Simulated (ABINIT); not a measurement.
SrGaSiH (P3m1), treated twice.

```xyz
4
Lattice="4.1881 0.0000 0.0000 -2.0941 3.6270 0.0000 0.0000 0.0000 5.0025" Properties=species:S:1:pos:R:3 pbc="T T T"
Sr    0.0000    0.0000    0.0000
Ga    2.0941    1.2090    2.7484
Si    0.0000    2.4180    2.2231
H     2.0941    1.2090    4.5178
```

The cell and positions come from the Crystallography Open Database and are kept as given unless a step says otherwise.

The first (ABINIT, G0W0 on LDA, norm-conserving files, 3×3×2 mesh, 68 bands, screening to 106.1 eV, Godby-Needs plasmon pole) moved the gap on the mesh from 0.67 eV to 1.29 eV.

Q: What gap does the second give (ABINIT, evGW0 on LDA, norm-conserving files, 3×3×2 mesh, 68 bands, screening to 106.1 eV, Godby-Needs plasmon pole, carried to self-consistency)?

1.37 eV, that is +0.07 eV from the first. Updating the levels in G widens the gap a little.

A denser mesh or path gives a starting gap of 0.32 eV: the GW mesh misses a band edge, so its gaps are not the fundamental one.

The 3×3×2 mesh is coarse for this cell, which bears on the long-range parts of exchange and screening.

Measured cost of this study's runs, whether or not they are used above (ABINIT, LDA, SrGaSiH, 4 atoms, cutoff 45 Ha), all on 8 MPI ranks of Arm Neoverse V2, shared host:

| run | k-mesh | bands | screening cutoff | frequencies | runs | wall time |
| --- | --- | --- | --- | --- | --- | --- |
| SCF | 6×6×4 | – | – | – | 1 | 24 s |
| states at fixed density | 3×3×2 | 74 | – | – | 1 | 16 s |
| screening | 3×3×2 | 68 | 3.9 Ha | plasmon pole | 1 | 8.9 s |
| G0W0 self-energy | 3×3×2 | 68 | 3.9 Ha | plasmon pole | 1 | 5.4 s |
| evGW0 self-energy, one cycle | 3×3×2 | 68 | 3.9 Ha | plasmon pole | 4 | 15 s each |

Each time is that of one step. Some steps read the files of earlier runs, which need not all be listed here.

[Paths, hosts, dates, memory and timing lines, banners, echoed tables and standing remarks are left out of the program output.]

[Logs are printed without paths, hosts, clocks, repeated set-up lines and the standing remarks that a program may print on its own settings, such as how far it seeks lower states.]

[Runs of the session that timed out or met a known fault of the program may be left out.]

[Hosts, paths, dates, database ids (printed as entryN), source tags and the programs' standing remarks are cut or masked in the printed files.]

[G0W0 gaps are taken among the corrected bands and points alone; a level outside them can change the order at an edge.]

[Where the unnamed code stands beside ABINIT at settings called matched, ABINIT's density can come from a denser mesh and the files from another edition; pairs whose starting gaps differed by over 0.03 eV were left out, so agreement reads better than it is.]
